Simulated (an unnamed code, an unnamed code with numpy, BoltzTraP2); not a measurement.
# MgTe: deformation potentials from strained cells

What does a small strain do to the gap and valleys of MgTe? The cell was relaxed beforehand at this level; its volume lies 1.7 % over that of the starting entry.

Method: DFT PBE+D3(BJ), scalar-relativistic, plane waves, PAW, in the unnamed code.

Most raw output is cut from this account.

## (1) The starting structure

It takes space group P6_3mc (No. 186, hexagonal). The conventional cell has a = 4.540 Å, b = 4.540 Å, c = 7.388 Å, α = 90.00°, β = 90.00°, γ = 120.00°. Nearest to Mg lie 4 Te at 2.78 Å. Te has 4 Mg at 2.78 Å nearest. Farther neighbours and most contacts between anions are not listed.

## (2) Tight relaxation

The runs that follow take small differences, which need a base closer to rest than an ordinary relaxation gives.

Contents of input.yaml:

```yaml
crystal:
  lattice:
    - [4.5398086617, 0.0, 0.0]
    - [-2.2699043309, 3.9315896294, 0.0]
    - [0.0, 0.0, 7.3880326312]
  atoms:
    - { symbol: Mg, position: [0.3333333333, 0.6666666667, 0.0042972195] }
    - { symbol: Mg, position: [0.6666666667, 0.3333333333, 0.5042972195] }
    - { symbol: Te, position: [0.3333333333, 0.6666666667, 0.3807027805] }
    - { symbol: Te, position: [0.6666666667, 0.3333333333, 0.8807027805] }
kpoints:
  mp_grid: { grid: [6, 6, 4] }
hamiltonian:
  xc: pbe
  dispersion: d3bj
scf:
  occupations: { method: fixed }
output:
  forces: true
  stress: true
  eigenvalues: true
relax:
  adjacent_minimum: "off"
  f_tol: 0.001
  max_steps: 60
  cell: { stress_tol: 0.01 }
```

Launch:

```console
dft run input.yaml --threads 2 --pin off --max-ram 5120MiB --backend cpu --events-out ev --progress --plain --runs-dir out
```

Run time: 4 s. Hardware: 2 threads of Intel Xeon 6975P-C (Granite Rapids), shared host; peak memory 0.43 GiB; 7.8 s of CPU time.

Little changed from the start: no atom moved by 0.005 Å and no cell edge by 0.1 %.

Numbers from this step:

| Item | Value |
| --- | --- |
| free energy | -17812.2130 eV |
| pressure | 2.90e-4 GPa |
| energy per atom | -4453.0533 eV |
| volume per atom | 32.97 Å³ |
| VBM k | 0, 0, 0 |
| CBM k | 0, 0, 0 |
| gap on the ground-state mesh | 2.576 eV |
| direct gap on the ground-state mesh | 2.576 eV |

## (3) Curvature at the band edges

Central differences along 13 directions give the curvature at each extremum. Two step lengths are used, which the caption names.

input.yaml, the sections that differ from step 2:

```yaml
scf:
  occupations: { method: gaussian, width: 0.01 }
  n_extra_bands: 10
output:
  eigenvalues: true
  eigenstates:
    kpoints:
      - [0.0, 0.0, 0.0]
      - [0.005780264, -0.002890132, 0.0]
      - [0.0, 0.005005855, 0.0]
      - [0.0, 0.0, 0.009406735]
      - [0.004087264, 0.001496042, 0.0]
      - [0.004087264, -0.005583306, 0.0]
      - [0.004087264, -0.002043632, 0.006651566]
      - [0.004087264, -0.002043632, -0.006651566]
      [... 204 more points cut here ...]
checkpoint:
  read: start.run
  write: ck
  compress: false
  write_wavefunctions: false
  write_every: 100000
# crystal, kpoints, hamiltonian: as in step 2
# relax: removed
```

Wall time 17 s (2 threads); peak memory 0.72 GiB; 34 s of CPU time.

This step gave:

* gap: 2.576 eV
* least direct gap at the extrema: 2.576 eV

Principal masses from central differences at 0.008 and 0.03 1/Å; none where several bands meet, where no mass tensor could be fitted or where the gap at the point is too small for a parabola; none for the valence maximum, since another band lies close below it and the curvature changes within a few kT or between the two step lengths. Band extrema:

```csv
band,point,k1,k2,k3,valleys in the zone,degeneracy,E - E_VBM (eV),direct gap there (eV),m1 (m_e),m2 (m_e),m3 (m_e),DOS mass of one valley (m_e),conductivity mass (m_e),non-parabolicity (1/eV)
conduction,Γ,0,0,0,1,1,2.576,2.576,0.161,0.181,0.181,0.174,0.174,-
conduction,"(0,-0.5,0.35)",0,-0.5,0.3533,6,1,3.062,3.78,0.263,0.3,1.14,0.448,0.375,-
conduction,M,0,-0.5,0,3,1,3.175,3.63,0.169,1.04,1.04,0.566,0.382,-
valence,Γ,0,0,0,1,1,0,2.576,-,-,-,-,-,-
```

The refined gap is 2.576 eV, within a few meV of the value on the ground-state mesh. Spin–orbit coupling is left out, and with these heavy atoms it can move the edges and change the masses.

## (4) Strained cell: uniform, +0.5 %

Uniform scaling of the cell gives the volume potentials and the stiffness against it.

The cell differs from the one that the last finished run ended in (a 4.540 → 4.563 Å, b 4.540 → 4.563 Å, c 7.388 → 7.425 Å).

Contents of input.yaml:

```yaml
crystal:
  lattice:
    - [4.562507705, 0.0, 0.0]
    - [-2.2812538525, 3.9512475775, 0.0]
    - [0.0, 0.0, 7.4249727944]
  atoms:
    - { symbol: Mg, position: [0.3333333333, 0.6666666667, 0.0042972195] }
    - { symbol: Mg, position: [0.6666666667, 0.3333333333, 0.5042972195] }
    - { symbol: Te, position: [0.3333333333, 0.6666666667, 0.3807027805] }
    - { symbol: Te, position: [0.6666666667, 0.3333333333, 0.8807027805] }
kpoints:
  mp_grid: { grid: [6, 6, 4] }
hamiltonian:
  xc: pbe
  dispersion: d3bj
scf:
  occupations: { method: gaussian, width: 0.01 }
  n_extra_bands: 7
output:
  forces: true
  stress: true
  eigenvalues: true
  eigenstates:
    kpoints:
      - [0.0, 0.0, 0.0]
      - [0.5, 0.5, -0.3533257]
      - [0.0, 0.5, -0.3533257]
      - [0.5, 0.0, -0.3533257]
      - [0.5, 0.5, 0.0]
      - [0.0, 0.5, 0.0]
      - [0.5, 0.0, 0.0]
      - [0.0, 0.0, 0.0]
  write_potential: true
  volumetric_format: npy
relax:
  adjacent_minimum: "off"
  f_tol: 0.002
  max_steps: 30
```

It took 4.2 s on 2 threads; peak memory 0.43 GiB.

Hardly anything moved in the relaxation; the energy changed by under 0.2 meV an atom.

From the run's Fermi level; bands 1 to 26 are filled. Levels at the listed points:

```csv
k1,k2,k3,band 24 (eV),band 25 (eV),band 26 (eV),band 27 (eV),band 28 (eV),band 29 (eV)
0,0,0,-1.262,-1.262,-1.254,1.254,1.752,4.052
0.5,0.5,-0.3533,-2.299,-1.978,-1.956,1.803,2.153,3.209
0,0.5,-0.3533,-2.299,-1.978,-1.956,1.803,2.153,3.209
0.5,0,-0.3533,-2.299,-1.978,-1.956,1.803,2.153,3.209
0.5,0.5,0,-2.483,-2.255,-1.7,1.926,2.647,3.028
0,0.5,0,-2.483,-2.255,-1.7,1.926,2.647,3.028
0.5,0,0,-2.483,-2.255,-1.7,1.926,2.647,3.028
0,0,0,-1.262,-1.262,-1.254,1.254,1.752,4.052
```

The pressure is -0.54 GPa.

## (5) Strained cell: uniform, -0.5 %

The same strain reversed: the difference of the two runs gives the linear term.

The cell differs from the one that the last finished run ended in (a 4.563 → 4.517 Å, b 4.563 → 4.517 Å, c 7.425 → 7.351 Å).

input.yaml, as its differences from that of step 4:

```diff
@@ -2,5 +2,5 @@
   lattice:
-    - [4.562507705, 0.0, 0.0]
-    - [-2.2812538525, 3.9512475775, 0.0]
-    - [0.0, 0.0, 7.4249727944]
+    - [4.5171096184, 0.0, 0.0]
+    - [-2.2585548092, 3.9119316812, 0.0]
+    - [0.0, 0.0, 7.351092468]
   atoms:
```

Run time: 4.1 s. Hardware: 2 threads; peak memory 0.43 GiB; 7.8 s of CPU time.

No atom moved by 0.005 Å in the relaxation.

From the run's Fermi level; bands 1 to 26 are filled. Levels at the listed points:

| k1 | k2 | k3 | band 24 (eV) | band 25 (eV) | band 26 (eV) | band 27 (eV) | band 28 (eV) | band 29 (eV) |
| --- | --- | --- | --- | --- | --- | --- | --- | --- |
| 0 | 0 | 0 | -1.332 | -1.332 | -1.323 | 1.323 | 1.747 | 4.016 |
| 0.5 | 0.5 | -0.3533 | -2.412 | -2.078 | -2.055 | 1.744 | 2.093 | 3.166 |
| 0 | 0.5 | -0.3533 | -2.412 | -2.078 | -2.055 | 1.744 | 2.093 | 3.166 |
| 0.5 | 0 | -0.3533 | -2.412 | -2.078 | -2.055 | 1.744 | 2.093 | 3.166 |
| 0.5 | 0.5 | 0 | -2.603 | -2.374 | -1.786 | 1.847 | 2.622 | 2.99 |
| 0 | 0.5 | 0 | -2.603 | -2.374 | -1.786 | 1.847 | 2.622 | 2.99 |
| 0.5 | 0 | 0 | -2.603 | -2.374 | -1.786 | 1.847 | 2.622 | 2.99 |
| 0 | 0 | 0 | -1.332 | -1.332 | -1.323 | 1.323 | 1.747 | 4.016 |

The pressure is 0.58 GPa.

## (6) Strained cell: along x, +0.5 %

A stretch along x gives the potentials and stresses for that axis.

The cell differs from the one that the last finished run ended in (a 4.517 → 4.563 Å, b 4.517 → 4.545 Å, c 7.351 → 7.388 Å).

input.yaml, as its differences from that of step 5:

```diff
@@ -2,5 +2,5 @@
   lattice:
-    - [4.5171096184, 0.0, 0.0]
-    - [-2.2585548092, 3.9119316812, 0.0]
-    - [0.0, 0.0, 7.351092468]
+    - [4.562507705, 0.0, 0.0]
+    - [-2.2812538525, 3.9315896294, 0.0]
+    - [0.0, 0.0, 7.3880326312]
   atoms:
```

The job ended after 11 s (2 threads; peak memory 0.48 GiB; 22 s of CPU time).

The steps of the relaxation:

```csv
step,energy less that of the first step (eV),largest force component (eV/Å)
1,0.0000,0.0277
2,-0.0002,0.0159
3,-0.0002,0.0001
```

The run keeps the 4 symmetry operations that it works with, so distortions that break them were not tested.

The relaxed structure:

```xyz
4
Lattice="4.5625 0.0000 0.0000 -2.2813 3.9316 0.0000 0.0000 0.0000 7.3880" Properties=species:S:1:pos:R:3 pbc="T T T"
Mg    0.0000    2.6228    0.0298
Mg    2.2813    1.3088    3.7238
Te    0.0000    2.6138    2.8146
Te    2.2813    1.3178    6.5086
```

From the run's Fermi level; bands 1 to 26 are filled. Levels at the listed points:

```
 k1   k2       k3  band 24 (eV)  band 25 (eV)  band 26 (eV)  band 27 (eV)  band 28 (eV)  band 29 (eV)
  0    0        0        -1.304        -1.286        -1.272         1.272         1.728         4.004
0.5  0.5  -0.3533        -2.337        -2.011        -1.988         1.786         2.133         3.193
  0  0.5  -0.3533        -2.369        -2.019        -2.007         1.775         2.106          3.21
0.5    0  -0.3533        -2.337        -2.011        -1.988         1.786         2.133         3.193
0.5  0.5        0        -2.525        -2.303        -1.726         1.897          2.65         3.032
  0  0.5        0        -2.558        -2.285        -1.755         1.862         2.606         2.999
0.5    0        0        -2.525        -2.303        -1.726         1.897          2.65         3.032
  0    0        0        -1.304        -1.286        -1.272         1.272         1.728         4.004
```

From the first step to the last the energy fell by 0.000 eV, and the largest move was 0.008 Å (Te4 and 1 other atom alike).

## (7) Strained cell: along x, -0.5 %

The cell differs from the one that the last finished run ended in (a 4.563 → 4.517 Å, b 4.545 → 4.534 Å, γ 120.1 → 119.9°).

input.yaml, as its differences from that of step 6:

```diff
@@ -2,4 +2,4 @@
   lattice:
-    - [4.562507705, 0.0, 0.0]
-    - [-2.2812538525, 3.9315896294, 0.0]
+    - [4.5171096184, 0.0, 0.0]
+    - [-2.2585548092, 3.9315896294, 0.0]
     - [0.0, 0.0, 7.3880326312]
```

Wall time 15 s (2 threads); peak memory 0.48 GiB; 29 s of CPU time.

Step by step:

```csv
step,energy less that of the first step (eV),largest force component (eV/Å)
1,0.0000,0.0289
2,-0.0002,0.0180
3,-0.0002,0.0018
4,-0.0002,0.0002
```

The run keeps the 4 symmetry operations that it works with, so distortions that break them were not tested.

Final coordinates:

```cif
data_structure
_symmetry_space_group_name_H-M 'P 1'
_symmetry_Int_Tables_number 1
_cell_length_a 4.5171
_cell_length_b 4.5341
_cell_length_c 7.3880
_cell_angle_alpha 90.000
_cell_angle_beta 90.000
_cell_angle_gamma 119.876
_cell_volume 131.21
loop_
_atom_site_label
_atom_site_type_symbol
_atom_site_fract_x
_atom_site_fract_y
_atom_site_fract_z
_atom_site_occupancy
Mg1 Mg 0.33307 0.66614 0.00458 1
Mg2 Mg 0.66693 0.33386 0.50458 1
Te3 Te 0.33431 0.66863 0.38042 1
Te4 Te 0.66569 0.33137 0.88042 1
```

From the run's Fermi level; bands 1 to 26 are filled. Levels at the listed points:

| k1 | k2 | k3 | band 24 (eV) | band 25 (eV) | band 26 (eV) | band 27 (eV) | band 28 (eV) | band 29 (eV) |
| --- | --- | --- | --- | --- | --- | --- | --- | --- |
| 0 | 0 | 0 | -1.314 | -1.313 | -1.296 | 1.296 | 1.762 | 4.014 |
| 0.5 | 0.5 | -0.3533 | -2.381 | -2.052 | -2.03 | 1.754 | 2.106 | 3.175 |
| 0 | 0.5 | -0.3533 | -2.347 | -2.056 | -1.999 | 1.765 | 2.133 | 3.158 |
| 0.5 | 0 | -0.3533 | -2.381 | -2.052 | -2.03 | 1.754 | 2.106 | 3.175 |
| 0.5 | 0.5 | 0 | -2.569 | -2.332 | -1.767 | 1.868 | 2.614 | 2.975 |
| 0 | 0.5 | 0 | -2.535 | -2.352 | -1.738 | 1.904 | 2.659 | 3.012 |
| 0.5 | 0 | 0 | -2.569 | -2.332 | -1.767 | 1.868 | 2.614 | 2.975 |
| 0 | 0 | 0 | -1.314 | -1.313 | -1.296 | 1.296 | 1.762 | 4.014 |

From the first step to the last the energy fell by 0.000 eV, and the largest move was 0.008 Å (Te3 and 1 other atom alike).

## (8) Strained cell: along z, +0.5 %

A stretch along z gives the potentials and stresses for that axis.

The cell differs from the one that the last finished run ended in (a 4.517 → 4.540 Å, c 7.388 → 7.425 Å; other edges change by under 0.2 %).

input.yaml, as its differences from that of step 7:

```diff
@@ -2,5 +2,5 @@
   lattice:
-    - [4.5171096184, 0.0, 0.0]
-    - [-2.2585548092, 3.9315896294, 0.0]
-    - [0.0, 0.0, 7.3880326312]
+    - [4.5398086617, 0.0, 0.0]
+    - [-2.2699043309, 3.9315896294, 0.0]
+    - [0.0, 0.0, 7.4249727944]
   atoms:
```

Run time: 7.3 s. Hardware: 2 threads; peak memory 0.43 GiB.

From the run's Fermi level; bands 1 to 26 are filled. Levels at the listed points:

| k1 | k2 | k3 | band 24 (eV) | band 25 (eV) | band 26 (eV) | band 27 (eV) | band 28 (eV) | band 29 (eV) |
| --- | --- | --- | --- | --- | --- | --- | --- | --- |
| 0 | 0 | 0 | -1.297 | -1.274 | -1.274 | 1.274 | 1.782 | 4.06 |
| 0.5 | 0.5 | -0.3533 | -2.323 | -2.024 | -1.981 | 1.776 | 2.141 | 3.178 |
| 0 | 0.5 | -0.3533 | -2.323 | -2.024 | -1.981 | 1.776 | 2.141 | 3.178 |
| 0.5 | 0 | -0.3533 | -2.323 | -2.024 | -1.981 | 1.776 | 2.141 | 3.178 |
| 0.5 | 0.5 | 0 | -2.507 | -2.299 | -1.724 | 1.918 | 2.639 | 2.991 |
| 0 | 0.5 | 0 | -2.507 | -2.299 | -1.724 | 1.918 | 2.639 | 2.991 |
| 0.5 | 0 | 0 | -2.507 | -2.299 | -1.724 | 1.918 | 2.639 | 2.991 |
| 0 | 0 | 0 | -1.297 | -1.274 | -1.274 | 1.274 | 1.782 | 4.06 |

## (9) Strained cell: along z, -0.5 %

The opposite sign, so that central differences cancel the even orders.

The cell differs from the one that the last finished run ended in (c 7.425 → 7.351 Å).

input.yaml, as its differences from that of step 8:

```diff
@@ -4,3 +4,3 @@
     - [-2.2699043309, 3.9315896294, 0.0]
-    - [0.0, 0.0, 7.4249727944]
+    - [0.0, 0.0, 7.351092468]
   atoms:
```

Run time: 7.2 s. Hardware: 2 threads; peak memory 0.43 GiB.

From the run's Fermi level; bands 1 to 26 are filled. Levels at the listed points:

```csv
k1,k2,k3,band 24 (eV),band 25 (eV),band 26 (eV),band 27 (eV),band 28 (eV),band 29 (eV)
0,0,0,-1.33,-1.33,-1.29,1.29,1.704,3.998
0.5,0.5,-0.3533,-2.398,-2.042,-2.041,1.761,2.095,3.187
0,0.5,-0.3533,-2.398,-2.042,-2.041,1.761,2.095,3.187
0.5,0,-0.3533,-2.398,-2.042,-2.041,1.761,2.095,3.187
0.5,0.5,0,-2.59,-2.34,-1.772,1.844,2.623,3.014
0,0.5,0,-2.59,-2.34,-1.772,1.844,2.623,3.014
0.5,0,0,-2.59,-2.34,-1.772,1.844,2.623,3.014
0,0,0,-1.33,-1.33,-1.29,1.29,1.704,3.998
```

## (10) Deformation potentials

Levels of different cells share no zero. Differences between bands need none; single edges are taken against the potential at the nuclei and a deep semicore band.

This step: DFT PBE+D3(BJ), scalar-relativistic, plane waves, PAW (unnamed code with numpy post-processing).

Numbers from this step:

| Item | Value |
| --- | --- |
| modulus for uniform scaling (Voigt) | 37.5 GPa |
| conduction volume potential | -2.795 eV, from the deepest semicore band |
| valence volume potential | 1.833 eV, from the deepest semicore band |
| longitudinal constants | 53.1, 53.1, 58.6 GPa, along x, y and z of the run's Cartesian frame, ions relaxed |
| bulk modulus | 37.5 GPa |
| volume deformation potential of the gap | -4.628 eV, dE_gap/dlnV |
| pressure coefficient of the gap | 123.3 meV/GPa |

Central differences at +-0.005; hydro per unit volume strain; mean over a degenerate set; potential at the nuclei: smooth potential under a Gaussian of 0.2 Å, mean over atoms; neither reference gives absolute potentials; axial rows are left out, since a level close to the edge can cross it under strain. Deformation, by row:

```csv
strain,band,point,kx (Å⁻¹),ky (Å⁻¹),kz (Å⁻¹),"dE/d(strain), from the electrostatic potential at the nuclei (eV)",the same from the deepest semicore band (eV),lowest branch less the mean (eV),highest branch less the mean (eV)
hydro,conduction,Γ,0,0,0,-4.186,-2.795,-,-
hydro,conduction,"(0,-0.5,0.35)",-0.692,0.4,-0.3,0.1,1.491,-,-
hydro,conduction,M,-0.692,0.4,0,0.759,2.15,-,-
hydro,valence,Γ,0,0,0,0.443,1.833,-,-
```

One per cent more volume, by uniform scaling, moves the gap of 2.58 eV by -46 meV.

## (11) Summary of results

| Quantity | Value |
| --- | --- |
| modulus for uniform scaling (Voigt) | 37.5 GPa |
| conduction volume potential | -2.795 eV, from the deepest semicore band |
| valence volume potential | 1.833 eV, from the deepest semicore band |
| longitudinal constants | 53.1, 53.1, 58.6 GPa, along x, y and z of the run's Cartesian frame, ions relaxed |
| bulk modulus | 37.5 GPa |
| volume deformation potential of the gap | -4.628 eV, dE_gap/dlnV |
| pressure coefficient of the gap | 123.3 meV/GPa |

**Reading.** The gap changes by -4.63 eV per unit of uniform volume strain, and by 123 meV per GPa of hydrostatic pressure. Uniform shrinking of the cell opens the gap. Differences between bands need no reference. Shifts of a single edge depend on the reference, and neither one used here is absolute. Spin–orbit coupling is left out, which can shift and split bands of the heavier elements.

[Launcher and loader lines and one remark on files are left out of these logs.]

[Logs are printed without paths, hosts, clocks, repeated set-up lines and the standing remarks that a program may print on its own settings, such as how far it seeks lower states.]

[Hosts, paths, dates, database ids (printed as entryN), source tags and the programs' standing remarks are cut or masked in the printed files.]
